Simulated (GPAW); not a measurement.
# Dielectric function and optical constants of InTe

Aim: the dielectric function of InTe, and the optical constants that follow from it.

Method: DFT, PBE, plane-wave PAW (GPAW data sets), scalar-relativistic, RPA, optical limit, in GPAW 26.7.0.

**1. Starting point**

Symmetry: Pm-3m, No. 221, cubic system. Conventional cell: a = 3.610 Å, b = 3.610 Å, c = 3.610 Å, α = 90.00°, β = 90.00°, γ = 90.00°. Nearest to Te lie 8 In at 3.13 Å. Nearest to In lie 8 Te at 3.13 Å. Farther neighbours and most contacts between anions are not listed.

**2. Ground state**

The self-consistent density comes first; it also tells whether there is a gap, which decides the occupations and the need for a Drude term.

This step: DFT, PBE, plane-wave PAW (GPAW data sets), scalar-relativistic, ground state (GPAW 26.7.0).

Contents of gs.py:

```python
from ase import Atoms
from ase.dft.bandgap import bandgap
from gpaw import GPAW, PW, FermiDirac

atoms = Atoms(['Te', 'In'],
              cell=[[3.61000000, 0.00000000, 0.00000000],
                    [0.00000000, 3.61000000, 0.00000000],
                    [0.00000000, 0.00000000, 3.61000000]],
              scaled_positions=[[0.50000000, 0.50000000, 0.50000000],
                                [0.00000000, 0.00000000, 0.00000000]],
              pbc=[True, True, True])
atoms.calc = GPAW(mode=PW(450), xc='PBE', kpts={'size': (6, 6, 6), 'gamma': True},
                  occupations=FermiDirac(0.05), maxiter=150, txt='gs.txt')
print('energy (eV)', atoms.get_potential_energy())
print('Fermi level (eV)', atoms.calc.get_fermi_level())
print('valence electrons', atoms.calc.get_number_of_electrons())
print('gap (eV)', bandgap(atoms.calc, output=None)[0])
print('direct gap (eV)', bandgap(atoms.calc, direct=True, output=None)[0])
atoms.calc.write('gs.gpw')
```

Launch:

```bash
$ OMP_NUM_THREADS=1 python gs.py
```

Numbers of over 12 decimals in the logs are rounded to 6 here.

Output:

```text
__  _  _
 | _ |_)|_||  |
 |__||  | ||/\| - 26.7.0

Versions:
  Python: 3.12.14
  ASE:    3.29.0
  Numpy:  2.5.5
  Scipy:  1.18.1
  Libxc:  7.0.0

Input parameters:
  mode=PW(ecut=450.000000),
  kpts=MonkhorstPack(size=(6, 6, 6), gamma=True),
  maxiter=150,
  occupations=Occupations(name='fermi-dirac', width=0.05, fixmagmom=False),
  xc=XC(name='PBE')

Diagonalizing LCAO Hamiltonian
Converting LCAO to pw mode
   .--------.
  /|        |
 * |        |
 | |   Te   |
 | .--------.
 |/        /
 In-------*

Atoms  # Å, Bohr magnetons
|   | symbol |        x |        y |        z |    initial magnetic moments |
| 0 |     Te | 1.805000 | 1.805000 | 1.805000 | ( 0.0000,  0.0000,  0.0000) |
| 1 |     In | 0.000000 | 0.000000 | 0.000000 | ( 0.0000,  0.0000,  0.0000) |

Unit cell  # Å
| periodic |        x |        y |        z |  lengths |    angles |
|      yes | 3.610000 | 0.000000 | 0.000000 | 3.610000 | 90.000000 |
|      yes | 0.000000 | 3.610000 | 0.000000 | 3.610000 | 90.000000 |
|      yes | 0.000000 | 0.000000 | 3.610000 | 3.610000 | 90.000000 |

Number of symmetries: 48
Symmetry operations  # r_c * U_cc + t_c -> r_c
|    | kind |            matrix            |
|  0 |  E   |  1, 0, 0,  0, 1, 0,  0, 0, 1 |
|  1 |  σ   |  1, 0, 0,  0, 1, 0,  0, 0,-1 |
|  2 |  σ   |  1, 0, 0,  0, 0, 1,  0, 1, 0 |
|  3 |  C4  |  1, 0, 0,  0, 0, 1,  0,-1, 0 |
|  4 |  C4  |  1, 0, 0,  0, 0,-1,  0, 1, 0 |
|  5 |  σ   |  1, 0, 0,  0, 0,-1,  0,-1, 0 |
|  6 |  σ   |  1, 0, 0,  0,-1, 0,  0, 0, 1 |
|  7 |  C2  |  1, 0, 0,  0,-1, 0,  0, 0,-1 |
|  8 |  σ   |  0, 1, 0,  1, 0, 0,  0, 0, 1 |
|  9 |  C2  |  0, 1, 0,  1, 0, 0,  0, 0,-1 |
| 10 |  C3  |  0, 1, 0,  0, 0, 1,  1, 0, 0 |
| 11 |  S6  |  0, 1, 0,  0, 0, 1, -1, 0, 0 |
| 12 |  S6  |  0, 1, 0,  0, 0,-1,  1, 0, 0 |
| 13 |  C3  |  0, 1, 0,  0, 0,-1, -1, 0, 0 |
| 14 |  C4  |  0, 1, 0, -1, 0, 0,  0, 0, 1 |
| 15 |  S4  |  0, 1, 0, -1, 0, 0,  0, 0,-1 |
| 16 |  C3  |  0, 0, 1,  1, 0, 0,  0, 1, 0 |
| 17 |  S6  |  0, 0, 1,  1, 0, 0,  0,-1, 0 |
| 18 |  σ   |  0, 0, 1,  0, 1, 0,  1, 0, 0 |
| 19 |  C4  |  0, 0, 1,  0, 1, 0, -1, 0, 0 |
| 20 |  C2  |  0, 0, 1,  0,-1, 0,  1, 0, 0 |
| 21 |  S4  |  0, 0, 1,  0,-1, 0, -1, 0, 0 |
| 22 |  S6  |  0, 0, 1, -1, 0, 0,  0, 1, 0 |
| 23 |  C3  |  0, 0, 1, -1, 0, 0,  0,-1, 0 |
| 24 |  S6  |  0, 0,-1,  1, 0, 0,  0, 1, 0 |
| 25 |  C3  |  0, 0,-1,  1, 0, 0,  0,-1, 0 |
| 26 |  C4  |  0, 0,-1,  0, 1, 0,  1, 0, 0 |
| 27 |  σ   |  0, 0,-1,  0, 1, 0, -1, 0, 0 |
| 28 |  S4  |  0, 0,-1,  0,-1, 0,  1, 0, 0 |
| 29 |  C2  |  0, 0,-1,  0,-1, 0, -1, 0, 0 |
| 30 |  C3  |  0, 0,-1, -1, 0, 0,  0, 1, 0 |
| 31 |  S6  |  0, 0,-1, -1, 0, 0,  0,-1, 0 |
| 32 |  C4  |  0,-1, 0,  1, 0, 0,  0, 0, 1 |
| 33 |  S4  |  0,-1, 0,  1, 0, 0,  0, 0,-1 |
| 34 |  S6  |  0,-1, 0,  0, 0, 1,  1, 0, 0 |
| 35 |  C3  |  0,-1, 0,  0, 0, 1, -1, 0, 0 |
| 36 |  C3  |  0,-1, 0,  0, 0,-1,  1, 0, 0 |
| 37 |  S6  |  0,-1, 0,  0, 0,-1, -1, 0, 0 |
| 38 |  σ   |  0,-1, 0, -1, 0, 0,  0, 0, 1 |
| 39 |  C2  |  0,-1, 0, -1, 0, 0,  0, 0,-1 |
| 40 |  σ   | -1, 0, 0,  0, 1, 0,  0, 0, 1 |
| 41 |  C2  | -1, 0, 0,  0, 1, 0,  0, 0,-1 |
| 42 |  C2  | -1, 0, 0,  0, 0, 1,  0, 1, 0 |
| 43 |  S4  | -1, 0, 0,  0, 0, 1,  0,-1, 0 |
| 44 |  S4  | -1, 0, 0,  0, 0,-1,  0, 1, 0 |
| 45 |  C2  | -1, 0, 0,  0, 0,-1,  0,-1, 0 |
| 46 |  C2  | -1, 0, 0,  0,-1, 0,  0, 0, 1 |
| 47 |  i   | -1, 0, 0,  0,-1, 0,  0, 0,-1 |

BZ-sampling:
  Number of BZ points: 216
  Number of IBZ points: 20

  Monkhorst-Pack size: [6, 6, 6]
  Monkhorst-Pack shift: [0.083333, 0.083333, 0.083333]

K-points  # in reciprocal-cell coordinates
|     |                                coordinates |     weight |
|   0 | (  0.00000000,   0.00000000,   0.00000000) | 0.00462963 |
|   1 | (  0.16666667,   0.00000000,   0.00000000) | 0.02777778 |
|   2 | (  0.16666667,   0.16666667,   0.00000000) | 0.05555556 |
|   3 | (  0.16666667,   0.16666667,   0.16666667) | 0.03703704 |
|   4 | (  0.33333333,   0.00000000,   0.00000000) | 0.02777778 |
|   5 | (  0.33333333,   0.16666667,   0.00000000) | 0.11111111 |
|   6 | (  0.33333333,   0.16666667,   0.16666667) | 0.11111111 |
|   7 | (  0.33333333,   0.33333333,   0.00000000) | 0.05555556 |
|   8 | (  0.33333333,   0.33333333,   0.16666667) | 0.11111111 |
|   9 | (  0.33333333,   0.33333333,   0.33333333) | 0.03703704 |
| ... |                                            |            |
|  19 | (  0.50000000,   0.50000000,   0.50000000) | 0.00462963 |

Plane wave coefficients: 1064
Cutoff: 450.000000 eV

Spin-components: 1 (collinear spins)
Bands:           13
Projectors:      11
Spin-degeneracy: 2
Datatype:        complex128

Parallelization:
  kpt:    1
  domain: 1
  band:   1

Density:
  Valence electrons: 19.0
  Components: 1
  Grid points: [18 18 18]
  Charge: 0.0  # |e|

Potential:
  Grid points: [18 18 18]

species:
  Te:
    name:    Tellurium
    id:
    Z:       52.0
    valence: 6
    core:    46
    charge:  0.0  # [|e|]
    compensation charges:
      type: gauss
      rc: 0.36  # [Å]
      lmax: 2
    cutoffs:
      filter: 2.09  # [Å]
      core: 3.17  # [Å]
    projectors
    | kind |    occ | energy [eV] | rcut [Å] |
    |   5s |  2.000 |     -15.089 |    1.180 |
    |   5p |  4.000 |      -5.955 |    1.196 |
    |    s |        |      12.123 |    1.180 |
    |    p |        |      21.256 |    1.196 |
    |    d |        |       0.000 |    1.238 |

    Using partial waves for Te as LCAO basis

  In:
    name:    Indium
    id:
    Z:       49.0
    valence: 13
    core:    36
    charge:  0.0  # [|e|]
    compensation charges:
      type: gauss
      rc: 0.36  # [Å]
      lmax: 2
    cutoffs:
      filter: 2.09  # [Å]
      core: 2.48  # [Å]
    projectors
    | kind |    occ | energy [eV] | rcut [Å] |
    |   5s |  2.000 |      -8.203 |    1.185 |
    |   5p |  1.000 |      -2.521 |    1.244 |
    |   4d | 10.000 |     -18.629 |    1.148 |
    |    s |        |      19.008 |    1.185 |
    |    p |        |      24.691 |    1.244 |
    |    d |        |       8.583 |    1.148 |

    Using partial waves for In as LCAO basis

Reference energy: -344766.103094  # eV

eigensolver:
  PPCG
  Converge bands: occupied
  niter=2

density mixing:
  MSR1-Mixer
  Pratt-step length: 0.05
  Maximum mixing coefficient: 0.75
  Old densities: 10
  SVD Regularization: 0.005
  Good broyden scale: 1.0
  Trust region scale: 1.0
  Backstep threshold: 4.0
  History deletion threshold: 6.0
  Fourier metric: weight=20.0, sigma=0.015

occupation numbers:
  Fermi-Dirac:
    width: 0.0500  # eV

poisson solver:
  ecut: 3600.000000  # eV

xc functional:
  name: PBE with 2 nearest neighbor stencil

convergence criteria:
- Maximum [total energy] change in last 3 cyles: 0.0005 eV / valence electron
- Maximum integral of absolute [dens]ity change: 0.0001 electrons / valence electron
- Maximum integral of absolute [eigenst]ate change: 4e-08 eV^2 / valence electron
maximum number of iterations: 150

SCF iterations
|iter     |      energy | eigst |  dens |
|iter:   1||   -5.775281 | -0.32 |       |
|iter:   2||   -5.771778 | -2.23 | -1.56 |
|iter:   3||   -5.736861 | -2.51 | -1.59 |
|iter:   4||   -5.735574 | -3.81 | -2.06 |
|iter:   5||   -5.735718c| -4.48 | -2.72 |
|iter:   6||   -5.735731c| -6.09 | -3.38 |
|iter:   7||   -5.735732c| -7.15 | -4.26c|
|iter:   8||   -5.735732c| -7.67c| -4.83c|

Converged in 8 steps
SCF loop duration: 3.192 s (0.399 s/step)
Energy contributions relative to reference atoms: (reference = -344766.103094)

Energy contributions:
  Kinetic:          32.600310
  Coulomb:         -28.196019
  Zero:              0.329126
  External:          0.000000
  Xc:              -10.463872
  Entropy:          -0.010552
  Spinorbit:         0.000000
  ----------------------------
  Free energy:      -5.741008
  Extrapolated:     -5.735732

dipole moment: (-12.174905, -12.174905, -12.174905)  # |e|*Ang

Fermi level: 9.190
Eigenvalues  # (at kpt = [0.000, 0.000, 0.000])
| band index |      eig [eV] | occ [0-2] |
|          0 |        -5.426 |     2.000 |
|        ... |               |           |
|          2 |        -5.244 |     2.000 |
|          3 |        -5.244 |     2.000 |
|          4 |        -5.244 |     2.000 |
|          5 |        -4.523 |     2.000 |
|          6 |         6.654 |     2.000 |
|          7 |         7.336 |     2.000 |
|          8 |         7.336 |     2.000 |
|          9 |         7.336 |     2.000 |
|         10 |        12.961 |     0.000 |
|         11 |        12.961 |     0.000 |
|         12 |        17.941 |     0.000 |

No gap
No difference between direct/indirect transitions

--- standard output ---
energy (eV) -5.735732
Fermi level (eV) 9.190239
valence electrons 19.0
gap (eV) 0.0
direct gap (eV) 0.0
```

Run time: 4.5 s. Hardware: 1 thread of Arm Neoverse V2, shared host; peak memory 0.13 GiB.

Numbers from this step:

```
energy       : -5.736 eV
Fermi energy : 9.190 eV
electrons    : 19
```

There are states at the Fermi level within the smearing, so the occupations stay smeared and the carriers get a Drude term.

**3. Bands for the response**

At the fixed density, many empty bands are solved on the mesh of the response, since the spectrum sums over them.

This step: DFT, PBE, plane-wave PAW (GPAW data sets), scalar-relativistic, bands at fixed density (GPAW 26.7.0).

Contents of nscf.py:

```python
from ase.dft.bandgap import bandgap
from gpaw import GPAW, FermiDirac

calc = GPAW('gs.gpw').fixed_density(kpts={'size': (12, 12, 12), 'gamma': True}, nbands=41, convergence={'bands': 35},
                                    occupations=FermiDirac(0.05), txt='nscf.txt')
print('gap (eV)', bandgap(calc, output=None)[0])
print('direct gap (eV)', bandgap(calc, direct=True, output=None)[0])
print('top band over the Fermi level (eV)', min(calc.get_eigenvalues(kpt=k)[34] for k in range(len(calc.get_ibz_k_points()))) - calc.get_fermi_level())
calc.write('full.gpw', mode='all')
```

Launch:

```bash
$ OMP_NUM_THREADS=1 python nscf.py
```

Output:

```text
Diagonalizing LCAO Hamiltonian
Converting LCAO to pw mode
convergence criteria:
- Maximum integral of absolute [eigenst]ate change: 4e-08 eV^2 / valence electron
maximum number of iterations: 150

SCF iterations
|iter     |      energy | eigst |  dens |
|iter:   1||             | +3.49 |       |
|iter:   2||             | +2.04 |       |
|iter:   3||             | +1.04 |       |
|iter:   4||             | +0.12 |       |
|iter:   5||             | -0.64 |       |
|iter:   6||             | -1.36 |       |
|iter:   7||             | -2.05 |       |
|iter:   8||             | -2.74 |       |
|iter:   9||             | -3.47 |       |
|iter:  10||             | -4.24 |       |
|iter:  11||             | -5.03 |       |
|iter:  12||             | -5.81 |       |
|iter:  13||             | -6.56 |       |
|iter:  14||             | -7.14 |       |
|iter:  15||             | -7.53c|       |
SCF steps: 15
  __  _  _
 | _ |_)|_||  |
 |__||  | ||/\| - 26.7.0

Versions:
  Python: 3.12.14
  ASE:    3.29.0
  Numpy:  2.5.5
  Scipy:  1.18.1
  Libxc:  7.0.0

Input parameters:
  mode=PW(ecut=450.000000),
  convergence={'bands': 35},
  gpts=array([18, 18, 18]),
  kpts=MonkhorstPack(size=(12, 12, 12), gamma=True),
  maxiter=150,
  nbands=41,
  occupations=Occupations(name='fermi-dirac', width=0.05, fixmagmom=False),
  parallel={},
  xc=XC(name='PBE')

--- standard output ---
gap (eV) 0.0
direct gap (eV) 0.0
top band over the Fermi level (eV) 24.661614
```

The job ended after 78 s (1 thread; peak memory 0.21 GiB).

**4. Dielectric function, RPA**

Local fields let the induced charge screen the field inside the cell, which as a rule lowers ε, most along directions where the density is uneven.

This step: DFT, PBE, plane-wave PAW (GPAW data sets), scalar-relativistic, RPA, optical limit (GPAW 26.7.0).

Contents of df.py:

```python
from gpaw.response.df import DielectricFunction

df = DielectricFunction('full.gpw', frequencies={'type': 'nonlinear', 'domega0': 0.03, 'omega2': 8},
                        ecut=50,
                        eta=0.2,
                        nbands=35,
                        rate=0.03,
                        txt='df.txt')
for direction in ['x']:
    df.get_dielectric_function(xc='RPA', direction=direction, filename=f'df_{direction}.csv')
```

Launch:

```bash
$ OMP_NUM_THREADS=1 python df.py
```

Output:

```text
Using integrator: PointIntegrator
NonLinearFrequencyDescriptor(from 0.000 to 47.973 eV, 460 points)
Nonperiodic BCs:  [False False False]
Using integrator: PointIntegrator
NonLinearFrequencyDescriptor(from 0.000 to 47.973 eV, 460 points)
Nonperiodic BCs:  [False False False]
Using integrator: PointIntegrator

Calculating chi0 body with:
    Ground state adapter containing:
    Number of spins: 1
    Number of kpoints: 1728
    Number of irreducible kpoints: 84
    Number of completely occupied states: 7
    Number of partially occupied states: 13

    Linear response parametrization:
    q_c: [0.0, 0.0, 0.0]
    Number of frequency points: 460
    Planewave cutoff: 50.0
    Number of bands: 35
    Number of planewaves: 33
    Broadening (eta): 0.2

Integrating chi0 body.

Symmetries of q_c:
    Direct symmetries (Uq -> q): 48
    Indirect symmetries (TUq -> q): 0
In total 48 allowed symmetries.

84 groups of equivalent kpoints. 95.138889% reduction.

Integral kind: spectral function

Calculating chi0 optical extensions with:
    Ground state adapter containing:
    Number of spins: 1
    Number of kpoints: 1728
    Number of irreducible kpoints: 84
    Number of completely occupied states: 7
    Number of partially occupied states: 13

    Linear response parametrization:
    Number of frequency points: 460
    Planewave cutoff: 50.0
    Number of bands: 35
    Number of planewaves: 33
    Broadening (eta): 0.2
Integrating chi0 head and wings.

Symmetries of q_c:
    Direct symmetries (Uq -> q): 48
    Indirect symmetries (TUq -> q): 0
In total 48 allowed symmetries.

84 groups of equivalent kpoints. 95.138889% reduction.

Integral kind: spectral function wings

Calculating drude chi0 with:
    Number of frequency points:460
    Plasma frequency decay rate: 0.03 eV

    Ground state adapter containing:
    Number of spins: 1
    Number of kpoints: 1728
    Number of irreducible kpoints: 84
    Number of completely occupied states: 7
    Number of partially occupied states: 13

Symmetries of q_c:
    Direct symmetries (Uq -> q): 48
    Indirect symmetries (TUq -> q): 0
In total 48 allowed symmetries.

84 groups of equivalent kpoints. 95.138889% reduction.

Integral kind: intraband
Plasma frequency:
[[10.32+0.j  0.  +0.j  0.  +0.j]
 [ 0.  +0.j 10.32+0.j  0.  +0.j]
 [ 0.  +0.j  0.  +0.j 10.32+0.j]]
```

Wall time 12 s (1 thread); peak memory 0.24 GiB.

(Part 1 of 2 ends here.)

[Machine, clock and banner lines and Python warnings are left out of the logs.]

[Logs are printed without paths, hosts, clocks, repeated set-up lines and the standing remarks that a program may print on its own settings, such as how far it seeks lower states.]

[Hosts, paths, dates, database ids (printed as entryN), source tags and the programs' standing remarks are cut or masked in the printed files.]
